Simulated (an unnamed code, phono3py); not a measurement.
# Scattering channels in BAs (F-43m), one at a time

Aim: with force constants in hand, see how mesh, solver, isotopes and boundaries change the conductivity of BAs.

Measurements to reproduce:
- thermal conductivity 1160 W/m/K near room temperature (given in “Boron isotope effect on the thermal conductivity of boron arsenide single crystals”, 2019, arxiv:1910.02152)
- thermal conductivity 1000 W/m/K near room temperature (given in “Thermal expansion coefficient and lattice anharmonicity of cubic boron arsenide”, 2019, arxiv:1903.01668)

Program: the unnamed code and phono3py 4.10.0. Level of theory: DFT r2SCAN, scalar-relativistic, plane waves, PAW, in the first sound run; inputs show where later runs differ. Results are calculated unless marked as measured.

## (1) Starting point

It takes space group F-43m (No. 216, cubic). The conventional cell has a = 4.784 Å, b = 4.784 Å, c = 4.784 Å, α = 90.00°, β = 90.00°, γ = 90.00°. Nearest to B lie 4 As at 2.07 Å. Nearest to As lie 4 B at 2.07 Å. Farther neighbours are not listed.

As a file:

```cif
data_structure
_symmetry_space_group_name_H-M 'F-43m'
_symmetry_Int_Tables_number 216
_cell_length_a 4.7838
_cell_length_b 4.7838
_cell_length_c 4.7838
_cell_angle_alpha 90.000
_cell_angle_beta 90.000
_cell_angle_gamma 90.000
_cell_volume 109.48
loop_
_atom_site_label
_atom_site_type_symbol
_atom_site_symmetry_multiplicity
_atom_site_Wyckoff_symbol
_atom_site_fract_x
_atom_site_fract_y
_atom_site_fract_z
_atom_site_occupancy
B1 B 4 a 0.00000 0.00000 0.00000 1
As1 As 4 d 0.25000 0.25000 0.75000 1
```

## (2) Where the constants come from

Input file input.yaml:

```yaml
crystal:
  lattice:
    - [0.0, 2.3919171792, 2.3919171792]
    - [2.3919171792, 0.0, 2.3919171792]
    - [2.3919171792, 2.3919171792, 0.0]
  atoms:
    - { symbol: B, position: [0.0, 0.0, 0.0] }
    - { symbol: As, position: [0.25, 0.25, 0.25] }
kpoints:
  mp_grid: { grid: [6, 6, 6] }
hamiltonian:
  xc: r2scan
scf:
  occupations: { method: fixed }
output:
  eigenvalues: true
phonons:
  method: fd
  dielectric: true
  qmesh: [6, 6, 6]
  temperatures: { t_max: 1000, t_step: 50 }
  qpath:
    path:
      - [[0.0, 0.0, 0.0], [0.5, 0.0, 0.5], [0.5, 0.25, 0.75], [0.375, 0.375, 0.75], [0.0, 0.0, 0.0], [0.5, 0.5, 0.5], [0.625, 0.25, 0.625], [0.5, 0.25, 0.75], [0.5, 0.5, 0.5], [0.375, 0.375, 0.75]]
      - [[0.625, 0.25, 0.625], [0.5, 0.0, 0.5]]
    npoints: 10
  third_order: { supercell: [3, 3, 3], pair_cutoff: 4.117 }
  lattice_thermal_conductivity:
    qmesh: [23, 23, 23]
    temperatures: [100.0, 150.0, 200.0, 300.0, 400.0, 500.0, 600.0, 800.0]
    isotope_mass_variance: [{ species: As, variance: 0.0 }, { species: B, variance: 0.001354 }]
    solution: relaxation_time
```

The run is started by

```sh
$ dft run input.yaml --threads 18 --pin off --max-ram 92160MiB --backend cuda --events-out ev --progress --plain --runs-dir out
```

It took 2.2 min on 1 × NVIDIA GB200 with 18 threads of Arm Neoverse V2, shared host; peak memory 1.8 GiB; 9.6 min of CPU time.

This step gave:

```
highest frequency            : 736.7 cm⁻¹
κ at 300 K (relaxation time) : 1787 W/m/K
dipole term                  : run
third-order blocks           : 842
```

## (3) Relaxation-time solution

The base run: each mode relaxes on its own with natural isotopes, and rates are split into normal and umklapp parts.

This step: DFT r2SCAN, scalar-relativistic, plane waves, PAW; phono3py on the unnamed code's force constants (phono3py 4.10.0).

Input file phono3py.yaml:

```yaml
phono3py:
  version: "4.10.0"
  frequency_unit_conversion_factor: 15.633302
  symmetry_tolerance: 1.00000e-05

physical_unit:
  atomic_mass: "AMU"
  length: "angstrom"

space_group:
  type: "F-43m"
  number: 216
  Hall_symbol: "F -4 2 3"

primitive_matrix:
- [  1.000000000000000,  0.000000000000000,  0.000000000000000 ]
- [  0.000000000000000,  1.000000000000000,  0.000000000000000 ]
- [  0.000000000000000,  0.000000000000000,  1.000000000000000 ]

supercell_matrix:
- [   3,   0,   0 ]
- [   0,   3,   0 ]
- [   0,   0,   3 ]

# [primitive_cell block left out]
unit_cell:
  lattice:
  - [     0.000000000000000,     2.391917179200000,     2.391917179200000 ] # a
  - [     2.391917179200000,     0.000000000000000,     2.391917179200000 ] # b
  - [     2.391917179200000,     2.391917179200000,     0.000000000000000 ] # c
  points:
  - symbol: B # 1
    coordinates: [  0.000000000000000,  0.000000000000000,  0.000000000000000 ]
    mass: 10.810000
    reduced_to: 1
  - symbol: As # 2
    coordinates: [  0.250000000000000,  0.250000000000000,  0.250000000000000 ]
    mass: 74.921595
    reduced_to: 2

# [supercell block left out]
phonon_supercell_matrix:
- [   6,   0,   0 ]
- [   0,   6,   0 ]
- [   0,   0,   6 ]

# [phonon_primitive_cell block left out]
# [phonon_supercell block left out]
nac:
  born_effective_charge:
  - # 1 (B)
    - [ -0.371683433649661,  0.000000000000000,  0.000000000000000 ]
    - [  0.000000000000000, -0.371683433649661,  0.000000000000000 ]
    - [  0.000000000000000,  0.000000000000000, -0.371683433649661 ]
  - # 2 (As)
    - [  0.371683433649661,  0.000000000000000,  0.000000000000000 ]
    - [  0.000000000000000,  0.371683433649661,  0.000000000000000 ]
    - [  0.000000000000000,  0.000000000000000,  0.371683433649661 ]
  dielectric_constant:
    - [  9.318114427718164,  0.000000000000000,  0.000000000000000 ]
    - [  0.000000000000000,  9.318114427718164,  0.000000000000000 ]
    - [  0.000000000000000,  0.000000000000000,  9.318114427718163 ]
  unit_conversion_factor: 14.399645
```

The run is started by

```sh
$ phono3py phono3py.yaml --mesh 23 23 23 --br --isotope --nu --ts 100 150 200 300 400 500 600 800
```

Output:

```text
Rust backend (phonors) using rayon (8 threads).
Running in phono3py.load mode.
Spglib version 2.8.0
----------------------------- General settings -----------------------------
Run mode: conductivity-RTA
HDF5 data compression filter: gzip
Crystal structure was read from "phono3py.yaml".
Supercell (dim): [3 3 3]
Phonon supercell (dim-fc2): [6 6 6]
Primitive matrix:
  [1. 0. 0.]
  [0. 1. 0.]
  [0. 0. 1.]
Spacegroup: F-43m (216)
Use -v option to watch primitive cell, unit cell, and supercell structures.
NAC parameters were read from "phono3py.yaml".
fc3 was read from "fc3.hdf5".
fc2 was read from "fc2.hdf5".
----------------------------- Force constants ------------------------------
Max drift of fc3: -0.00040000 (xyz) -0.00040000 (xyz) -0.00040000 (xzy)
Max drift of fc2: 0.00240000 (xx) 0.00240000 (xx)
--------------------------- Calculation settings ---------------------------
Non-analytical term correction (NAC): True
NAC unit conversion factor:  14.39964
BZ integration: Tetrahedron-method
Temperature:  100.0  150.0  200.0  300.0  400.0 ... 800.0
Cutoff frequency: 0.01
Mesh sampling: [ 23 23 23 ]
Generating grid system ... [ 23 23 23 ]
fc3-r2q-transformation over three atoms: True
========================== Warning ==========================
 Phonon frequency of band index 1 at Gamma is calculated to be 0.033755.
 But this frequency is forced to be zero.
=============================================================
========================== Warning ==========================
 Phonon frequency of band index 2 at Gamma is calculated to be 0.033755.
 But this frequency is forced to be zero.
=============================================================
========================== Warning ==========================
 Phonon frequency of band index 3 at Gamma is calculated to be 0.033755.
 But this frequency is forced to be zero.
=============================================================
--------------------------- Phonon calculations ----------------------------
Use NAC by Gonze et al. (no real space sum in current implementation)
  PRB 50, 13035(R) (1994), PRB 55, 10355 (1997)
  G-cutoff distance: 1.38, Number of G-points: 307, Lambda: 0.44
Running harmonic phonon calculations...
-------------------- Lattice thermal conductivity (RTA) --------------------
Running heat capacity calculations...
Running velocity calculations...
Running isotope scattering calculations with tetrahedron method...
======================= Grid point 0 (1/364) =======================
q-point: ( 0.00  0.00  0.00)
Boundary mean free path (millimeter): 1000.000
Mass variance parameters: 1.35e-03 0.00e+00
Number of triplets: 364
Frequency     group velocity (x, y, z)     |gv|
   0.034   (  -0.000    0.000    0.000)    0.000
   0.034   (   0.000    0.000   -0.000)    0.000
   0.034   (   0.000    0.000   -0.000)    0.000
  20.960   (   0.000   -0.000   -0.000)    0.000
  20.960   (   0.000    0.000   -0.000)    0.000
  20.960   (  -0.000    0.000    0.000)    0.000
======================= Grid point 1 (2/364) =======================
q-point: ( 0.04  0.00  0.00)
Boundary mean free path (millimeter): 1000.000
Mass variance parameters: 1.35e-03 0.00e+00
Number of triplets: 1156
Frequency     group velocity (x, y, z)     |gv|
   0.755   ( -27.235   27.235   27.235)   47.173
   0.755   ( -27.235   27.235   27.235)   47.173
   1.286   ( -46.896   46.896   46.896)   81.225
  20.928   (   2.276   -2.276   -2.276)    3.942
  20.928   (   2.276   -2.276   -2.276)    3.942
  21.032   (  -0.842    0.842    0.842)    1.459
[361 grid points left out]
======================= Grid point 2943 (364/364) =======================
q-point: (-0.26  0.48  0.22)
Boundary mean free path (millimeter): 1000.000
Mass variance parameters: 1.35e-03 0.00e+00
Number of triplets: 3180
Frequency     group velocity (x, y, z)     |gv|
   6.879   (   8.755    3.151    0.000)    9.305
   7.878   (  -3.955   23.959    0.000)   24.284
   8.080   (   2.084  -25.002   -0.000)   25.089
  18.611   (  -2.232   -0.750   -0.000)    2.354
  18.810   (  -1.758   -0.043   -0.000)    1.759
  21.141   (   0.308   -1.580   -0.000)    1.609
=================== End of collection of collisions ===================
----------- Thermal conductivity (W/m-k) with tetrahedron method -----------
#  T(K)        xx         yy         zz         yz         xz         xy
  100.0    3174.213   3174.213   3174.213      0.000     -0.000     -0.000
  150.0    2716.311   2716.311   2716.311      0.000     -0.000     -0.000
  200.0    2334.350   2334.350   2334.350      0.000     -0.000     -0.000
  300.0    1785.578   1785.578   1785.578      0.000     -0.000     -0.000
  400.0    1434.319   1434.319   1434.319      0.000     -0.000     -0.000
  500.0    1195.617   1195.617   1195.617      0.000     -0.000     -0.000
  600.0    1024.049   1024.049   1024.049      0.000     -0.000     -0.000
  800.0     794.895    794.895    794.895      0.000     -0.000     -0.000

Thermal conductivity related properties were written into
"kappa-m232323.hdf5".
Summary of calculation was written in "phono3py.yaml".
```

It took 81 s on 8 threads of Arm Neoverse V1, shared host; peak memory 0.11 GiB; 9.9 min of CPU time.

This step gave:

```yaml
kappa_at_300_k: 1786 W/m/K
kappa_xx_yy_zz_at_300_k: 1786, 1786, 1786 W/m/K
normal_share_of_three_phonon_scattering_at_300_k: 0.837
```

W/m/K. Kappa, by row:

```csv
T (K),xx,yy,zz,yz,xz,xy
100,3174,3174,3174,0,0,0
150,2716,2716,2716,0,0,0
200,2334,2334,2334,0,0,0
300,1786,1786,1786,0,0,0
400,1434,1434,1434,0,0,0
500,1196,1196,1196,0,0,0
600,1024,1024,1024,0,0,0
800,794.9,794.9,794.9,0,0,0
```

Lattice thermal conductivity, xx against temperature:

```csv
temperature (K),"lattice thermal conductivity, xx (W/m/K)"
100,3174
150,2716
200,2334
300,1786
400,1434
500,1196
600,1024
800,795
```

The mean scattering rate at 300 K by frequency:

```csv
frequency (THz),normal (1/ps),umklapp (1/ps)
0.46,2.8e-4,1.3e-5
1.38,0.00243,1.9e-4
2.30,0.00773,0.0019
3.22,0.00449,6.8e-4
4.15,0.00264,4.9e-4
5.07,0.00154,2.8e-4
5.99,0.00116,1.7e-4
6.91,0.00151,9.5e-5
7.83,0.00462,2.0e-4
8.75,0.00601,0.00157
9.67,0.00927,0.00408
10.59,-,-
11.51,-,-
12.44,-,-
13.36,-,-
14.28,-,-
15.20,-,-
16.12,-,-
17.04,-,-
17.96,-,-
18.88,0.0247,0.0096
19.81,0.00964,5.8e-4
20.73,0.0262,0.00866
21.65,0.0745,0.0235
```

The base value at 300 K is 1786 W/(m K).

The lattice thermal conductivity, xx is 1786 W/m/K at 300 K, going as T^-0.8 above 200 K.

## (4) Two programs, one set of constants

This step: DFT r2SCAN, scalar-relativistic, plane waves, PAW (unnamed code).

The unnamed code's figure includes its coherence part. Comparison, by row:

```csv
T (K),unnamed-code RTA (W/m/K),phono3py RTA (W/m/K),difference (%)
100,3183,3174,-0.28
150,2721,2716,-0.18
200,2337,2334,-0.13
300,1787,1786,-0.06
400,1436,1434,-0.14
500,1197,1196,-0.08
600,1025,1024,-0.1
800,795.6,794.9,-0.09
```

## (5) Without isotopes, third order supercell 3×3×3, supercell 6×6×6

Leaving out the isotope term shows how much the natural mass disorder scatters.

This step: DFT r2SCAN, scalar-relativistic, plane waves, PAW; phono3py on the unnamed code's force constants (phono3py 4.10.0).

phono3py.yaml is that of step 3.

The run is started by

```sh
$ phono3py phono3py.yaml --mesh 23 23 23 --br --ts 100 150 200 300 400 500 600 800
```

Output:

```text
[banner, memory and clock lines left out]
Rust backend (phonors) using rayon (8 threads).
Running in phono3py.load mode.
Spglib version 2.8.0
----------------------------- General settings -----------------------------
Run mode: conductivity-RTA
HDF5 data compression filter: gzip
Crystal structure was read from "phono3py.yaml".
Supercell (dim): [3 3 3]
Phonon supercell (dim-fc2): [6 6 6]
Primitive matrix:
  [1. 0. 0.]
  [0. 1. 0.]
  [0. 0. 1.]
Spacegroup: F-43m (216)
Use -v option to watch primitive cell, unit cell, and supercell structures.
NAC parameters were read from "phono3py.yaml".
fc3 was read from "fc3.hdf5".
fc2 was read from "fc2.hdf5".
----------------------------- Force constants ------------------------------
Max drift of fc3: -0.00040000 (xyz) -0.00040000 (xyz) -0.00040000 (xzy)
Max drift of fc2: 0.00240000 (xx) 0.00240000 (xx)
--------------------------- Calculation settings ---------------------------
Non-analytical term correction (NAC): True
NAC unit conversion factor:  14.39964
BZ integration: Tetrahedron-method
Temperature:  100.0  150.0  200.0  300.0  400.0 ... 800.0
Cutoff frequency: 0.01
Mesh sampling: [ 23 23 23 ]
Generating grid system ... [ 23 23 23 ]
fc3-r2q-transformation over three atoms: True
========================== Warning ==========================
 Phonon frequency of band index 1 at Gamma is calculated to be 0.033755.
 But this frequency is forced to be zero.
========================== Warning ==========================
 Phonon frequency of band index 2 at Gamma is calculated to be 0.033755.
 But this frequency is forced to be zero.
========================== Warning ==========================
 Phonon frequency of band index 3 at Gamma is calculated to be 0.033755.
 But this frequency is forced to be zero.
--------------------------- Phonon calculations ----------------------------
  PRB 50, 13035(R) (1994), PRB 55, 10355 (1997)
  G-cutoff distance: 1.38, Number of G-points: 307, Lambda: 0.44
Running harmonic phonon calculations...
-------------------- Lattice thermal conductivity (RTA) --------------------
Running heat capacity calculations...
Running velocity calculations...
======================= Grid point 0 (1/364) =======================
q-point: ( 0.00  0.00  0.00)
Boundary mean free path (millimeter): 1000.000
Number of triplets: 364
Frequency     group velocity (x, y, z)     |gv|
   0.034   (  -0.000    0.000    0.000)    0.000
   0.034   (   0.000    0.000   -0.000)    0.000
   0.034   (   0.000    0.000   -0.000)    0.000
  20.960   (   0.000   -0.000   -0.000)    0.000
  20.960   (   0.000    0.000   -0.000)    0.000
  20.960   (  -0.000    0.000    0.000)    0.000
======================= Grid point 1 (2/364) =======================
q-point: ( 0.04  0.00  0.00)
Boundary mean free path (millimeter): 1000.000
Number of triplets: 1156
Frequency     group velocity (x, y, z)     |gv|
   0.755   ( -27.235   27.235   27.235)   47.173
   0.755   ( -27.235   27.235   27.235)   47.173
   1.286   ( -46.896   46.896   46.896)   81.225
  20.928   (   2.276   -2.276   -2.276)    3.942
  20.928   (   2.276   -2.276   -2.276)    3.942
  21.032   (  -0.842    0.842    0.842)    1.459
[361 grid points left out]
======================= Grid point 2943 (364/364) =======================
q-point: (-0.26  0.48  0.22)
Boundary mean free path (millimeter): 1000.000
Number of triplets: 3180
Frequency     group velocity (x, y, z)     |gv|
   6.879   (   8.755    3.151    0.000)    9.305
   7.878   (  -3.955   23.959    0.000)   24.284
   8.080   (   2.084  -25.002   -0.000)   25.089
  18.611   (  -2.232   -0.750   -0.000)    2.354
  18.810   (  -1.758   -0.043   -0.000)    1.759
  21.141   (   0.308   -1.580   -0.000)    1.609
=================== End of collection of collisions ===================
----------- Thermal conductivity (W/m-k) with tetrahedron method -----------
#  T(K)        xx         yy         zz         yz         xz         xy
  100.0    5554.058   5554.058   5554.058      0.000     -0.000     -0.000
  150.0    4171.655   4171.655   4171.655      0.000     -0.000     -0.000
  200.0    3325.299   3325.299   3325.299      0.000     -0.000     -0.000
  300.0    2357.394   2357.394   2357.394      0.000     -0.000     -0.000
  400.0    1820.501   1820.501   1820.501      0.000     -0.000     -0.000
  500.0    1479.564   1479.564   1479.564      0.000     -0.000     -0.000
  600.0    1244.516   1244.516   1244.516      0.000     -0.000     -0.000
  800.0     942.642    942.642    942.642      0.000     -0.000     -0.000

Thermal conductivity related properties were written into
"kappa-m232323.hdf5".
Summary of calculation was written in "phono3py.yaml".
```

The job ended after 74 s (8 threads; peak memory 0.11 GiB; 9.2 min of CPU time).

This step gave:

* κ at 300 K: 2357 W/m/K
* κ xx, yy, zz at 300 K: 2357, 2357, 2357 W/m/K

W/m/K. Kappa, by row:

```csv
T (K),xx,yy,zz,yz,xz,xy
100,5554,5554,5554,0,0,0
150,4172,4172,4172,0,0,0
200,3325,3325,3325,0,0,0
300,2357,2357,2357,0,0,0
400,1821,1821,1821,0,0,0
500,1480,1480,1480,0,0,0
600,1245,1245,1245,0,0,0
800,942.6,942.6,942.6,0,0,0
```

κ at 300 K goes from 1786 in the base run to 2357 W/(m K).

(Part 1 of 6 ends here.)

[Logs are printed without paths, hosts, clocks, repeated set-up lines and the standing remarks that a program may print on its own settings, such as how far it seeks lower states.]

[Hosts, paths, dates, database ids (printed as entryN), source tags and the programs' standing remarks are cut or masked in the printed files.]

[A step with changed settings may run another functional than the one named; its input shows which.]

[Pressures of single members of a volume series are the stress at the run's cutoff; with an incomplete basis they can lie off −dE/dV of the same runs, and they are not shown converged.]
